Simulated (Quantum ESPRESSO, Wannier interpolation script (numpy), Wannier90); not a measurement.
# Strain and the Hall conductivities of In, part 2 of 2

How sensitive is the Hall response of In to the lattice?

Quantum ESPRESSO and Wannier90; PBE, plane waves, spinors with spin–orbit coupling; Wannier interpolation.

So far. Step 6 (Sums over the zone): On the meshes from coarse to fine the spin Hall component z:xy at 300 K reads -113, -122 and -121 (hbar/e) S/cm. The last step changes it by about 1 %, so at the Fermi energy the sum has settled for this model. Step 7 (The state with spin–orbit coupling, Quantum ESPRESSO): The run, held to time reversal, converged; its Fermi energy lies at 11.58 eV on this program's zero.

### 8. Wannier90

Level of this step: PBE plane-wave DFT on spinors with spin-orbit coupling, PseudoDojo norm-conserving fully relativistic potentials; Wannier functions (Wannier90).

Wannier90 is run for this member, with up to 200 localisation steps.

w.win

```
num_wann = 8
num_bands = 14
exclude_bands = 1-10
dis_win_max = 25.12
dis_froz_max = 12.92
dis_num_iter = 200
dis_conv_tol = 1e-7
dis_mix_ratio = 0.8
num_iter = 200
conv_tol = 1e-6
conv_window = 4
num_print_cycles = 50
guiding_centres = true
spinors = true
spn_formatted = true
write_u_matrices = true
begin projections
f=0.000000,0.000000,0.000000:s;p
end projections
begin unit_cell_cart
ang
 -1.59228783 1.59228783 2.42320216
 1.59228783 -1.59228783 2.42320216
 1.59228783 1.59228783 -2.42320216
end unit_cell_cart
begin atoms_frac
In 0.00000000 0.00000000 0.00000000
end atoms_frac
mp_grid = 6 6 6
begin kpoints
 0.0000000000 0.0000000000 0.0000000000
 0.0000000000 0.0000000000 0.1666666667
 0.0000000000 0.0000000000 0.3333333333
 ... (the rest of the uniform mesh)
end kpoints
```

Command:

```bash
$ OMP_NUM_THREADS=1 mpirun -n 4 wannier90.x w > wannier90.out
```

The program printed:

```text
[excerpt: banners, tables of k-points and intermediate centres left out]
                                    SYSTEM
                                    ------
                              Lattice Vectors (Ang)
                    a_1    -1.592288   1.592288   2.423202
                    a_2     1.592288  -1.592288   2.423202
                    a_3     1.592288   1.592288  -2.423202
                   Unit Cell Volume:      24.57496  (Ang^3)
                        Reciprocal-Space Vectors (Ang^-1)
                    b_1    -0.000000   1.973006   1.296463
[...]
 All done: wannier90 exiting
```

This step gave:

* gauge-invariant spread: 13.68 Å²
* diagonal spread: 3.94e-4 Å²
* off-diagonal spread: 7.336 Å²
* total spread: 21.01 Å²

Interpolated by postw90 (geninterp) along a path through the zone, the model misses the run's bands near the Fermi energy by 34 meV r.m.s. (67 meV at most).

### 9. Interpolation on dense meshes

The same sums are made on Wannier90's model.

berry.in

```
seed = w
model = wannier90
reduce_mesh = true
fermi_energy = 11.57561
temperature = 300
threads = 4
electrons = 3
meshes = 42 42 42  84 84 84  126 126 126
outer_window = 1.28 25.12
frozen_window = 1.28 12.92
broadening = 0.1
```

Command:

```bash
$ python berry.py berry.in
```

The program printed:

```text
Wannier interpolation of Berry-phase quantities

 bands 14, functions 8, k-points 216 (6 6 6), neighbours 10
 states in the outer window: 10 to 12; frozen: 2 to 6
 subspace: Omega_I = 13.6789 A^2 [...]; least singular value of the projections 5.41e-01; [...]; share on the trial orbitals 0.9774
 total spread 21.0149 A^2
   n      centre (A)                     spread (A^2)
   1    0.0000    0.0000    0.0000     1.9555
   2    0.0000    0.0000    0.0000     1.9555
   3    0.0000    0.0000    0.0000     2.9529
   4    0.0000    0.0000    0.0000     2.9529
   5    0.0000    0.0000    0.0000     2.7995
   6    0.0000    0.0000    0.0000     2.7995
[...]
sums are averaged over 32 operations of the point group (16 with time reversal)
 Fermi level of the model for 3 electrons at 300 K: 11.5398 eV (-36 meV from the typed one)
 model ready after 2 s

 anomalous Hall conductivity at the Fermi level (S/cm)
   mesh            T = 0: yz          zx          xy    |  T: yz          zx          xy       seconds   points summed
   42   42   42          0.0         0.0         0.0  |         0.0         0.0         0.0       3.5     74088
   84   84   84          0.0         0.0         0.0  |         0.0         0.0         0.0       2.9     52704
  126  126  126          0.0         0.0         0.0  |         0.0         0.0         0.0       7.9    156816
 mesh 42 42 42: spin Hall z:xy x:yz y:zx      -9.1    -118.3    -114.3; orbital     720.5    2051.3     865.2; Nernst   0.000   0.000   0.000
 mesh 84 84 84: spin Hall z:xy x:yz y:zx     -10.6    -119.1    -114.5; orbital     700.9    2059.3     849.7; Nernst   0.000   0.000   0.000
 mesh 126 126 126: spin Hall z:xy x:yz y:zx     -10.9    -119.1    -114.6; orbital     701.0    2060.4     850.0; Nernst   0.000   0.000   0.000
 largest part removed by the averaging on the shifted mesh 42 42 42 (noise of model and mesh): ahc 0, shc 2, ohc 11

 at the Fermi level, T = 300 K: states below 3.000, density of states 0.401 /eV a cell
[...]
plasma energies xx yy zz (eV):   10.826   10.826   11.014
[...]
spin Hall conductivity ((hbar/e) S/cm); rows current, columns field
   x         0.0        0.0        0.0
             0.0        0.0     -119.1
             0.0      114.6        0.0
   y         0.0        0.0      119.1
             0.0        0.0        0.0
          -114.6        0.0        0.0
   z         0.0      -10.9        0.0
            10.9        0.0        0.0
             0.0        0.0        0.0
 orbital (atom-centred) Hall conductivity ((hbar/e) S/cm); rows current, columns field
   x         0.0        0.0        0.0
             0.0        0.0     2060.4
             0.0     -850.0        0.0
   y         0.0        0.0    -2060.4
             0.0        0.0        0.0
           850.0        0.0        0.0
   z         0.0      701.0        0.0
          -701.0        0.0        0.0
             0.0        0.0        0.0
[...]
done after 16 s
```

Run time: 17 s. Hardware: 4 threads; peak memory 0.1 GiB; 56 s of CPU time.

Counting electrons on the dense mesh moves the Fermi energy by -36 meV from the typed one; the mesh and smearing of the self-consistent run and the miss of the model all enter. All sums of the script use the moved value.

The model follows the run's bands within 1.34 eV of the Fermi energy to 34 meV r.m.s. and 67 meV at worst, inside the 50 and 400 meV that were set as limits.

On the meshes from coarse to fine the spin Hall component z:xy at 300 K reads -9, -11 and -11 (hbar/e) S/cm. The value is small.

### 10. Side by side

| run | spin Hall conductivity ((hbar/e) S/cm) | miss along the path near the Fermi energy, r.m.s. (eV) |
| --- | --- | --- |
| unstrained | -121 | 0.0293 |
| volume strain -0.060 | -11 | 0.0344 |

The runs together, line y:zx. The spin Hall conductivity, y:zx by shift of the Fermi energy, zero at the neutral filling; values in (hbar/e) S/cm:

| shift of the Fermi energy (eV) | unstrained | volume strain -0.060 |
| --- | --- | --- |
| -1.50 | -16.2 | 90.5 |
| -1.40 | -23.3 | 55.3 |
| -1.35 | -24.1 | 18.6 |
| -1.25 | -26.9 | -34.7 |
| -1.20 | -30 | -52.7 |
| -1.10 | -41.6 | -65.1 |
| -1.00 | -64.5 | -101 |
| -0.95 | -83.4 | -126 |
| -0.85 | -142 | -185 |
| -0.75 | -214 | -235 |
| -0.70 | -245 | -245 |
| -0.60 | -273 | -246 |
| -0.55 | -273 | -244 |
| -0.45 | -273 | -246 |
| -0.35 | -282 | -249 |
| -0.30 | -287 | -238 |
| -0.20 | -273 | -204 |
| -0.10 | -240 | -162 |
| -0.05 | -221 | -137 |
| 0.00 | -198 | -115 |
| 0.05 | -172 | -97.9 |
| 0.10 | -149 | -85.5 |
| 0.20 | -114 | -67.5 |
| 0.30 | -90.2 | -55.6 |
| 0.35 | -81.4 | -51.3 |
| 0.45 | -68.3 | -45.3 |
| 0.55 | -59.4 | -41.8 |
| 0.60 | -55.9 | -40.6 |
| 0.70 | -50.7 | -39.4 |
| 0.75 | -48.8 | -39.2 |
| 0.85 | -45.9 | -39.2 |
| 0.95 | -44.2 | -39.9 |
| 1.00 | -43.6 | -40.4 |
| 1.10 | -43 | -41.6 |
| 1.20 | -43.1 | -43.1 |
| 1.25 | -43.4 | -44 |
| 1.35 | -44.1 | -45.8 |
| 1.40 | -44.6 | -46.9 |
| 1.50 | -45.9 | -49 |

The three components z:xy, x:yz and y:zx, in (ħ/e) S/cm:

| run | z:xy | x:yz | y:zx |
| --- | --- | --- | --- |
| unstrained | -121 | -204 | -198 |
| volume strain -0.060 | -11 | -119 | -115 |

### 11. Summary of results

| Item | Value |
| --- | --- |
| spin Hall conductivity z:xy, unstrained | -121 (hbar/e) S/cm |
| spin Hall conductivity z:xy, volume strain -0.060 | -11 (hbar/e) S/cm |

The component that moves most, z:xy, spans -121 to -11 (ħ/e) S/cm over the 2 runs whose values stand. 1 further run of the series didn't reach a zone sum or differed in other settings, and is left out. Only the intrinsic part is computed; wherever there are carriers, scattering adds side-jump and skew parts of either sign.

[Logs and program files are shortened in this print: banners, set-up blocks, solver, clock and traceback lines can be left out without a mark of their own.]

[Logs are printed without paths, hosts, clocks, repeated set-up lines and the standing remarks that a program may print on its own settings, such as how far it seeks lower states.]

[Hosts, paths, dates, database ids (printed as entryN), source tags and the programs' standing remarks are cut or masked in the printed files.]

[Where a cell is said to come from a database of computed structures, the database is the Materials Project.]

[Lattice constants of own cells that a recipe calls measured were typed without a cited source.]

[This study's Quantum ESPRESSO runs used version 7.5.]
